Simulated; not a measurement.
# S_i (8-fold void) (−1) in a 54-atom cell of MgS (Fm-3m)

One charge state (−1) of a self-interstitial in MgS (Fm-3m), run in a cell of 54 host atoms with 1 S put in.

Calculated with an electronic-structure code; plane-wave PAW DFT, PBEsol; relaxation and single points of a defect supercell at fixed charge in a uniform background.

## Step 1: The starting structure

The cell holds 55 atoms: 27 Mg and 28 S. Cell: a = 10.992 Å, b = 10.992 Å, c = 10.992 Å, α = 60.0°, β = 60.0°, γ = 60.0°. It derives from MgS (space group Fm-3m). Nearest the centre at fractional (0.250, 0.250, 0.917): S55 at 0.00 Å, Mg25 at 2.24 Å, S2 at 2.24 Å, S12 at 2.24 Å, Mg19 at 2.24 Å, Mg7 at 2.24 Å, S24 at 2.24 Å, Mg29 at 2.24 Å. The cell carries charge −1.

As a file:

```xyz
55
Lattice="0.0000 7.7729 7.7729 7.7729 0.0000 7.7729 7.7729 7.7729 0.0000" Properties=species:S:1:pos:R:3 pbc="T T T"
Mg    0.0000    0.0000    0.0000
S     2.5910    2.5910    2.5910
Mg    2.5910    2.5910    0.0000
S     5.1819    5.1819    2.5910
Mg    5.1819    5.1819    0.0000
S     7.7729    7.7729    2.5910
Mg    2.5910    0.0000    2.5910
S     5.1819    2.5910    5.1819
Mg    5.1819    2.5910    2.5910
S     7.7729    5.1819    5.1819
Mg    7.7729    5.1819    2.5910
S    10.3638    7.7729    5.1819
Mg    5.1819    0.0000    5.1819
S     7.7729    2.5910    7.7729
Mg    7.7729    2.5910    5.1819
S    10.3638    5.1819    7.7729
Mg   10.3638    5.1819    5.1819
S    12.9548    7.7729    7.7729
Mg    0.0000    2.5910    2.5910
S     2.5910    5.1819    5.1819
Mg    2.5910    5.1819    2.5910
S     5.1819    7.7729    5.1819
Mg    5.1819    7.7729    2.5910
S     7.7729   10.3638    5.1819
Mg    2.5910    2.5910    5.1819
S     5.1819    5.1819    7.7729
Mg    5.1819    5.1819    5.1819
S     7.7729    7.7729    7.7729
Mg    7.7729    7.7729    5.1819
S    10.3638   10.3638    7.7729
Mg    5.1819    2.5910    7.7729
S     7.7729    5.1819   10.3638
Mg    7.7729    5.1819    7.7729
S    10.3638    7.7729   10.3638
Mg   10.3638    7.7729    7.7729
S    12.9548   10.3638   10.3638
Mg    0.0000    5.1819    5.1819
S     2.5910    7.7729    7.7729
Mg    2.5910    7.7729    5.1819
S     5.1819   10.3638    7.7729
Mg    5.1819   10.3638    5.1819
S     7.7729   12.9548    7.7729
Mg    2.5910    5.1819    7.7729
S     5.1819    7.7729   10.3638
Mg    5.1819    7.7729    7.7729
S     7.7729   10.3638   10.3638
Mg    7.7729   10.3638    7.7729
S    10.3638   12.9548   10.3638
Mg    5.1819    5.1819   10.3638
S     7.7729    7.7729   12.9548
Mg    7.7729    7.7729   10.3638
S    10.3638   10.3638   12.9548
Mg   10.3638   10.3638   10.3638
S    12.9548   12.9548   12.9548
S     9.0683    9.0683    3.8864
```

Known beforehand: the electronic dielectric constant, 5.53, and the static one, 14.81, from a response run on this crystal (DFPT, PBEsol) at that run's own cell.

The cell's shortest repeat is 11.0 Å.

The run is spin-polarised, with the moment locked to 1 μB.

## Step 2: Relaxing the atoms, PBEsol

Random displacements of about 0.05 Å break the site symmetry at the start, so that the relaxation can reach a distorted minimum if there is one. Forces are taken at one point at (¼, ¼, ¼). The cell holds 1 electron more than the neutral one, with a uniform background that keeps it neutral on the whole. The electron count is odd, so at least one spin is unpaired; this run locks the moment at 1 μB.

qm1_M1.relax/input.yaml

```yaml
crystal:
  lattice:
    - [0.0, 2.59095128, 2.59095128]
    - [2.59095128, 0.0, 2.59095128]
    - [2.59095128, 2.59095128, 0.0]
  atoms:
    - { symbol: Mg, position: [0.0, 0.0, 0.0] }
    - { symbol: S, position: [0.5, 0.5, 0.5] }
  supercell: [3, 3, 3]
  defects: [{ interstitial: { symbol: S, position: [0.25, 0.25, 0.916667] } }]
total_charge: -1
basis:
  ecutwfc: 420
  xc_grid: 2
hamiltonian:
  xc: pbesol
kpoints:
  mp_grid: { grid: [1, 1, 1], shift: [0.25, 0.25, 0.25] }
magnetization:
  spin_polarized: true
  initial_magnetization: 1
  spin_locking: { lock_magnetization: hard }
scf:
  occupations: { method: fixed }
  max_iter: 60
output:
  forces: true
  charged_corrections: { epsilon: 5.53, static_epsilon: 14.81 }
relax:
  f_tol: 0.02
  max_steps: 80
  random_displacement: { amplitude: 0.05, seed: 8959 }
checkpoint:
  write: "../qm1_M1.relax.run"
  compress: false
  write_wavefunctions: true
  write_every: 100000
```

The run is started by

```sh
dft run input.yaml --threads 4 --pin off --max-ram 7536MiB --backend cpu --events-out ev --progress --plain --runs-dir out
```

Numbers of over 12 decimals in the logs are rounded to 6 here.

The log of the run:

```text
[... repeated set-up lines and file paths are left out, and long positions are rounded to six places ...]
Engine: dft, aarch64-unknown-linux-gnu
Pseudopotentials: kind: paw
Pseudopotential: Mg, paw, valence charge 10, recommended cutoff 420 eV (normal), Mg.paw
Pseudopotential: S, paw, valence charge 6, recommended cutoff 420 eV (normal), S.paw
Functional definition: PBEsol
  exchange = pbesol_x
  correlation = pbesol_c
Crystal: 55 atoms, lattice volume = 939.229 Å³
Basis set: ecut = 420 eV, 18197 PW (Γ), exchange–correlation on 150×150×150 points (8 copies of the dense FFT grid, shifted against one another)
Bands: 275, of which v1, the nominal top of the filled ones, is band 220 counted from 1 (219 counted from 0)
Symmetry: 1 space group operations
k-points: 1
Non-local potential: Mg, projectors of the file, l = 0: 3, l = 1: 2, l = 2: 1
Non-local potential: S, projectors of the file, l = 0: 2, l = 1: 2, l = 2: 2
PAW form: soft (Blöchl's): semilocal exchange-correlation on the pseudo side does not see the compensation charge
PAW frozen core: Mg, regenerated for the run's functional, and the local potential with it (the file was generated under x = pbe(κ = 0.804, μ = 0.219515), c = pbe(β = 0.066725))
PAW frozen core: S, regenerated for the run's functional, and the local potential with it (the file was generated under x = pbe(κ = 0.804, μ = 0.219515), c = pbe(β = 0.066725))
PAW one-centre angular grid: Mg, 110 points (default); XC on 64 Gauss nodes
PAW one-centre angular grid: S, 110 points (default); XC on 64 Gauss nodes
Initial density: superposition of atomic densities (chi_scale 0.1, normalization cell, long waves kept (reshape's long-wave potential 0.16 eV rms))
Starting moments: Σ|m| = 1 μB on 55 of 55 sites
Initial wavefunctions: pseudopotential atomic-orbital guess
Functional: x = pbesol(κ = 0.804, μ = 0.123457), c = pbesol(β = 0.046)
iter 1 solved again at ethr=1.74e-3 eV; its pass at ethr=3.10e-3 eV (dr2=7.63e0 eV) is discarded
SCF iter   1: F=—  HF=-76461.864069 eV  |F-HF|=—  |Δ(HF+E_count)|=         —  Δρ=1.75e-2 (↑1.53e-2 ↓1.75e-2)  dr2=7.61e0  dr2_m=8.01e-2  M=1.000 μB ∫|m|=1.012 μB  β_m=0.30  ethr=1.74e-3  ⟨swp⟩=1.0  Hψ=2430  notcnv=0  defer=98
preconditioner: auto → Resta (q_TF=auto, 2.403 Å⁻¹)  ε∞=4.0  [insulator: Δε(μ)=0.211 eV  Ē_g=10.530 eV  n_scr=228 (ndim 8)  ℏωp=18.1 eV  f_vac=0.000  ε∞_Penn≈4.0]
spin=Collinear: Resta preconditioning applied to the charge; magnetization (m = ρ↑ − ρ↓) channel mixes plain (no charge-response kernel on spin).
SCF iter   2: F=—  HF=-76461.167445 eV  |F-HF|=—  |Δ(HF+E_count)|=   6.97e-1  Δρ=1.24e-2 (↑1.10e-2 ↓1.24e-2)  dr2=3.66e0  dr2_m=4.59e-2  M=1.000 μB ∫|m|=1.019 μB  β_m=0.63  ethr=1.73e-3  ⟨swp⟩=2.0  Hψ=462  notcnv=0  defer=104
SCF iter   3: F=—  HF=-76461.118214 eV  |F-HF|=—  |Δ(HF+E_count)|=   4.92e-2  Δρ=1.95e-3 (↑1.88e-3 ↓1.95e-3)  dr2=1.28e-1  dr2_m=9.87e-4  M=1.000 μB ∫|m|=1.076 μB  β_m=0.71  ethr=8.33e-4  ⟨swp⟩=2.5  Hψ=906  notcnv=0  defer=104
SCF iter   4: F=—  HF=-76461.149782 eV  |F-HF|=—  |Δ(HF+E_count)|=   3.16e-2  Δρ=4.44e-4 (↑4.44e-4 ↓4.29e-4)  dr2=9.98e-3  dr2_m=6.37e-5  M=1.000 μB ∫|m|=1.080 μB  β_m=0.72  ethr=2.91e-5  ⟨swp⟩=3.5  Hψ=724  notcnv=0  defer=107
SCF iter   5: F=—  HF=-76461.150952 eV  |F-HF|=—  |Δ(HF+E_count)|=   1.17e-3  Δρ=1.63e-4 (↑1.42e-4 ↓1.63e-4)  dr2=5.49e-4  dr2_m=1.32e-5  M=1.000 μB ∫|m|=1.081 μB  β_m=0.86  ethr=2.27e-6  ⟨swp⟩=2.5  Hψ=778  notcnv=0  defer=107
SCF iter   6: F=—  HF=-76461.151315 eV  |F-HF|=—  |Δ(HF+E_count)|=   3.64e-4  Δρ=3.24e-5 (↑2.74e-5 ↓3.24e-5)  dr2=5.33e-5  dr2_m=5.38e-7  M=1.000 μB ∫|m|=1.081 μB  β_m=0.82  ethr=1.25e-7  ⟨swp⟩=2.0  Hψ=757  notcnv=0  defer=107
SCF iter   7: F=—  HF=-76461.151317 eV  |F-HF|=—  |Δ(HF+E_count)|=   1.71e-6  Δρ=1.07e-5 (↑9.83e-6 ↓1.07e-5)  dr2=5.45e-6  dr2_m=7.59e-8  M=1.000 μB ∫|m|=1.081 μB  β_m=0.87  ethr=2.28e-9  ⟨swp⟩=5.0  Hψ=1640  notcnv=0
SCF iter   8: F=-76461.151318 eV  HF=-76461.151318 eV  |F-HF|=2.89e-7  |Δ(HF+E_count)|=   1.02e-6  Δρ=3.42e-6 (↑3.03e-6 ↓3.42e-6)  dr2=6.61e-7  dr2_m=5.32e-9  M=1.000 μB ∫|m|=1.081 μB  ethr=1.24e-9  ⟨swp⟩=4.0  Hψ=1254  notcnv=0
SCF 1 converged in 8 iterations: F = -76461.151318 eV  dr2 = 6.61e-7
  greatest PAW one-centre occupation: 1.000 electrons in one spin orbital (limit 2), on the Mg atom at site 28 (counted from 0), in its partial waves of l = 0
relax step   1: F+E_penalty+E_count = -76461.15131789 eV  Δ(F+E_penalty+E_count) = +0.000e0 eV  max|allowed force component| = 3.265e0 eV/Å  Δτ_max = 0.0000 Å  (8 SCF iters, dr2 threshold 1.00e-5 eV, accepted)
[... the SCF cycles and remarks between the steps are left out from here to the last step ...]
relax step   2: F+E_penalty+E_count = -76464.79279385 eV  Δ(F+E_penalty+E_count) = -3.641e0 eV  max|allowed force component| = 2.068e0 eV/Å  Δτ_max = 0.1968 Å  (5 SCF iters, dr2 threshold 1.00e-4 eV, accepted)
relax step   3: F+E_penalty+E_count = -76466.64073024 eV  Δ(F+E_penalty+E_count) = -1.848e0 eV  max|allowed force component| = 8.485e-1 eV/Å  Δτ_max = 0.1973 Å  (5 SCF iters, dr2 threshold 1.00e-4 eV, accepted)
relax step   4: F+E_penalty+E_count = -76467.10612224 eV  Δ(F+E_penalty+E_count) = -4.654e-1 eV  max|allowed force component| = 3.946e-1 eV/Å  Δτ_max = 0.1970 Å  (5 SCF iters, dr2 threshold 1.00e-4 eV, accepted)
relax step   5: F+E_penalty+E_count = -76467.28657522 eV  Δ(F+E_penalty+E_count) = -1.805e-1 eV  max|allowed force component| = 2.191e-1 eV/Å  Δτ_max = 0.2000 Å  (5 SCF iters, dr2 threshold 2.62e-5 eV, accepted)
relax step   6: F+E_penalty+E_count = -76467.39023992 eV  Δ(F+E_penalty+E_count) = -1.037e-1 eV  max|allowed force component| = 2.303e-1 eV/Å  Δτ_max = 0.1951 Å  (6 SCF iters, dr2 threshold 1.04e-5 eV, accepted)
relax step   7: F+E_penalty+E_count = -76467.48021565 eV  Δ(F+E_penalty+E_count) = -8.998e-2 eV  max|allowed force component| = 2.192e-1 eV/Å  Δτ_max = 0.2000 Å  (6 SCF iters, dr2 threshold 1.63e-5 eV, accepted)
relax step   8: F+E_penalty+E_count = -76467.48013061 eV  Δ(F+E_penalty+E_count) = +8.504e-5 eV  max|allowed force component| = 2.048e-1 eV/Å  Δτ_max = 0.1563 Å  (5 SCF iters, dr2 threshold 4.35e-5 eV, rejected (line search))
relax step   9: F+E_penalty+E_count = -76467.48021622 eV  Δ(F+E_penalty+E_count) = -5.770e-7 eV  max|allowed force component| = 2.194e-1 eV/Å  Δτ_max = 0.0000 Å  (8 SCF iters, accepted)
relax step  10: F+E_penalty+E_count = -76467.48014406 eV  Δ(F+E_penalty+E_count) = +7.216e-5 eV  max|allowed force component| = 2.051e-1 eV/Å  Δτ_max = 0.1562 Å  (5 SCF iters, dr2 threshold 4.36e-5 eV, rejected (line search))
relax step  11: F+E_penalty+E_count = -76467.49405065 eV  Δ(F+E_penalty+E_count) = -1.383e-2 eV  max|allowed force component| = 7.487e-2 eV/Å  Δτ_max = 0.0781 Å  (7 SCF iters, accepted)
relax step  12: F+E_penalty+E_count = -76467.49335904 eV  Δ(F+E_penalty+E_count) = +6.916e-4 eV  max|allowed force component| = 1.134e-1 eV/Å  Δτ_max = 0.0416 Å  (6 SCF iters, dr2 threshold 6.53e-7 eV, rejected (line search))
SCF iter   1: F=—  HF=-76467.496516 eV  |F-HF|=—  |Δ(HF+E_count)|=         —  Δρ=4.03e-4 (↑3.03e-4 ↓4.03e-4)  dr2=2.73e-3  dr2_m=2.01e-4  M=1.000 μB ∫|m|=1.077 μB  β_m=0.30  ethr=5.94e-6  ⟨swp⟩=5.5  Hψ=1031  notcnv=0  defer=106
SCF iter   2: F=—  HF=-76467.496463 eV  |F-HF|=—  |Δ(HF+E_count)|=   5.30e-5  Δρ=2.95e-4 (↑2.22e-4 ↓2.95e-4)  dr2=1.41e-3  dr2_m=1.16e-4  M=1.000 μB ∫|m|=1.077 μB  β_m=0.65  ethr=6.21e-7  ⟨swp⟩=1.5  Hψ=671  notcnv=0  defer=104
SCF iter   3: F=—  HF=-76467.496466 eV  |F-HF|=—  |Δ(HF+E_count)|=   3.09e-6  Δρ=2.52e-5 (↑2.52e-5 ↓2.48e-5)  dr2=1.99e-5  dr2_m=1.41e-6  M=1.000 μB ∫|m|=1.078 μB  β_m=0.75  ethr=3.22e-7  ⟨swp⟩=2.0  Hψ=783  notcnv=0  defer=102
SCF iter   4: F=—  HF=-76467.496098 eV  |F-HF|=—  |Δ(HF+E_count)|=   3.68e-4  Δρ=7.24e-6 (↑7.24e-6 ↓6.66e-6)  dr2=1.92e-6  dr2_m=3.15e-8  M=1.000 μB ∫|m|=1.078 μB  β_m=0.80  ethr=4.53e-9  ⟨swp⟩=2.0  Hψ=851  notcnv=0  defer=96
SCF iter   5: F=—  HF=-76467.496098 eV  |F-HF|=—  |Δ(HF+E_count)|=   8.52e-8  Δρ=1.89e-6 (↑1.77e-6 ↓1.89e-6)  dr2=1.47e-7  dr2_m=1.37e-9  M=1.000 μB ∫|m|=1.078 μB  β_m=0.89  ethr=4.38e-10  ⟨swp⟩=2.0  Hψ=851  notcnv=0  defer=96
SCF iter   6: F=-76467.496098 eV  HF=-76467.496098 eV  |F-HF|=3.41e-9  |Δ(HF+E_count)|=   1.38e-8  Δρ=4.39e-7 (↑4.39e-7 ↓4.04e-7)  dr2=8.47e-9  dr2_m=3.15e-10  M=1.000 μB ∫|m|=1.078 μB  ethr=2.28e-11  ⟨swp⟩=3.5  Hψ=1431  notcnv=0
SCF 13 converged in 6 iterations: F = -76467.496098 eV  dr2 = 8.47e-9
relax step  13: F+E_penalty+E_count = -76467.49609802 eV  Δ(F+E_penalty+E_count) = -2.047e-3 eV  max|allowed force component| = 1.642e-2 eV/Å  Δτ_max = 0.0203 Å  (6 SCF iters, accepted)
NSCF: frozen V_eff on 1 k-points
the band table was solved once a step of the walk had ended and its energy, with any forces and stress, was formed, with the checks that follow a solve (2325 applications of the Hamiltonian). They found nothing against the state; [...]
SCF converged after 6 iterations
Stability checked in part: among states of this total moment the steps that led to this state did not find it unstable. No probe was made; neither looks for a lower state of another moment (fixed_total_moment; see scf.lower_state_search)
Magnetization: 1.0000 μB (220.0000 up, 219.0000 down)
Absolute magnetization: 1.0770 μB (∫|ρ↑−ρ↓|, with the PAW one-centre terms)
Spin contamination: 0.0014 ħ² per cell (⟨S²⟩ above its minimum at these occupations)
Per-site moments (μB) at R_I (Å): [(0.000408633, 1.024913), (0.013649, 1.015254), (0.00315515, 1.015254), [... 52 left out ...]
Free energy (F): -76467.496098 eV
Harris-Foulkes:  -76467.496098 eV  (|F-HF|=3.41e-9)
Internal energy: -76467.496098 eV  (E = F + TS)
E sigma→0 (E₀):  -76467.496098 eV
Fermi energy:    9.733366 (↑ 9.733366, ↓ 7.152438) eV
--- Per-component energies (eV) ---
  E_band       = -8759.032050
  E_kinetic    = 5153.036886
  E_local      = -44800.450879  (includes V_loc(G=0)·N_el)
  E_nonlocal   = 3386.890280
  E_hartree    = 15953.758005
  E_xc         = -3531.398103
  E_vxc        = -3537.385558  (∫ρ·V_xc dr)
  E_paw        = -23955.178016  (= ΣΔE_a)
  E_vpaw       = -868.637945  (= ΣTr[D̂ρ^β])
  E_aug_tail   = -0.000035  (compensation charges beyond the density's cutoff)
  E_ewald      = -28677.478098
  E_core_change = 3.323862  (= ΣΔE_core)
  E_smearing   = -0.000000  (= −TS)
  E_closure    = 0.000000  (closes the sum)
  E_deformation_potential = -13.909375  (in the stress; not in F)
  Σ components = -76467.496098   (vs F -76467.496098, Δ=0.00e0)
--- Forces (eV/Å), atoms counted from 1 ---
  atom   1  Mg    -0.00085520     0.00294288    -0.00024316
  atom   2  S      0.00380481    -0.00214152     0.00136970
  [... 3 atoms left out ...]
  atom   6  S     -0.00214179    -0.00471932    -0.00030043
  atom   7  Mg     0.00291982    -0.00285506    -0.00450571
  [... 1 atom left out ...]
  atom   9  Mg     0.00272760     0.00146874     0.00012327
  [... 2 atoms left out ...]
  atom  12  S      0.00722673    -0.00463719    -0.00285924
  [... 6 atoms left out ...]
  atom  19  Mg     0.00132842     0.00107645     0.00124275
  [... 4 atoms left out ...]
  atom  24  S      0.00126692     0.00105039     0.00091669
  atom  25  Mg    -0.00126514     0.00232242     0.00186869
  [... 3 atoms left out ...]
  atom  29  Mg    -0.00311101     0.00214262     0.00452968
  [... 25 atoms left out ...]
  atom  55  S     -0.01642293     0.01040932     0.00396729
  max |Σ_I F_I| component: 5.65e-6 eV/Å
--- Charged-cell corrections in eV (Makov–Payne, q = -1.000 e, ε = 14.810) ---
  F (periodic)     = -76467.496098  (uncorrected; the corrections below are reported, never added to it)
  E_corr1          = +0.143378  (monopole, q²α_M/2εL)
  F Makov-Payne    = -76467.352720  (F + E_corr1; no measured alignment; for a localised charge, not one spread in a band: unchecked)
  no potential alignment in this run, which stands beside a crystal: run the host's input off dft write-host-input, and read the two finished runs by dft place-levels (neither reads a slab, a wire or a sheet, whose cell leaves a vacuum)
--- Band table (eV) ---
  k-point 0 ↑: bands = ["-67.8187", "-67.8178", "-67.8177", "-67.8177", [... 267 left out ...] "13.9999", "14.0962", "14.1298", "14.1389"]
  k-point 0 ↓: bands = ["-67.8183", "-67.8174", "-67.8173", "-67.8173", [... 267 left out ...] "14.0195", "14.1239", "14.1512", "14.1558"]
--- Relaxed structure (13 steps of the walk, 10 accepted, 0 SCFs on fresh bases) ---
  F+E_penalty+E_count = -76467.49609802 eV   max|allowed force component| = 1.642e-2 eV/Å
  atoms:
    - { symbol: Mg, position: [-0.004677, 0.002843, -0.000272] }
    - { symbol: S, position: [0.150462, 0.163990, 0.182884] }
    [... 3 atoms left out ...]
    - { symbol: S, position: [0.152143, 0.165473, 0.832443] }
    - { symbol: Mg, position: [0.006577, 0.331068, -0.002093] }
    [... 1 atom left out ...]
    - { symbol: Mg, position: [-0.004382, 0.332713, 0.333858] }
    [... 2 atoms left out ...]
    - { symbol: S, position: [0.150497, 0.516009, 0.830856] }
    [... 6 atoms left out ...]
    - { symbol: Mg, position: [0.316977, -0.009156, 0.013123] }
    [... 4 atoms left out ...]
    - { symbol: S, position: [0.617538, 0.122214, 0.789160] }
    - { symbol: Mg, position: [0.317507, 0.350486, 0.017438] }
    [... 3 atoms left out ...]
    - { symbol: Mg, position: [0.316658, 0.346363, 0.657761] }
    [... 25 atoms left out ...]
    - { symbol: S, position: [0.371248, 0.214323, 0.881008] }
```

The job ended after 4.6 min (4 threads of Arm Neoverse V1, shared host; peak memory 2.8 GiB; 18 min of CPU time).

The steps of the relaxation:

```tsv
step	energy less that of the first step (eV)	largest force component (eV/Å)
1	0.0000	3.2650
2	-3.6415	2.0679
3	-5.4894	0.8485
4	-5.9548	0.3946
5	-6.1353	0.2191
6	-6.2389	0.2303
7	-6.3289	0.2192
8	-6.3288	0.2048
9	-6.3289	0.2194
10	-6.3288	0.2051
11	-6.3427	0.0749
12	-6.3420	0.1134
13	-6.3448	0.0164
```

Relaxation steps 8, 10, 12 were tried and not accepted.

The atoms that moved most (Å, from the sites as typed, ahead of the random displacement, the mean shift of all atoms taken out):

```tsv
atom	dx	dy	dz	length
S55	-0.551	0.667	0.668	1.093
S24	-0.685	0.572	0.571	1.060
Mg25	0.272	0.014	0.014	0.273
Mg41	-0.222	-0.057	-0.057	0.236
Mg29	0.036	-0.197	-0.025	0.202
Mg19	0.034	-0.024	-0.195	0.200
S2	0.109	0.002	-0.144	0.180
S12	0.109	-0.143	0.002	0.180
```

The largest force component ends at 0.0164 eV/Å, within the tolerance of 0.02 eV/Å. The energy fell by 6.34 eV, counted from the randomly displaced start.

Neighbours of S55 at the end:

```tsv
atom	distance (Å)
S24	2.219
Mg25	2.305
Mg29	2.351
Mg19	2.352
S12	2.941
S2	2.943
S6	3.040
Mg7	3.274
```

(Continued in part 2 of 2.)

[Logs are printed without paths, hosts, clocks, repeated set-up lines and the standing remarks that a program may print on its own settings, such as how far it seeks lower states.]

[Hosts, paths, dates, database ids (printed as entryN), source tags and the programs' standing remarks are cut or masked in the printed files.]

[A defect's name tells the site on which it was built; relaxed atoms can leave that site.]

[For some hosts the program warned that the k-mesh of the response run may be too coarse for force constants and the static dielectric constant; such warnings are not shown here.]
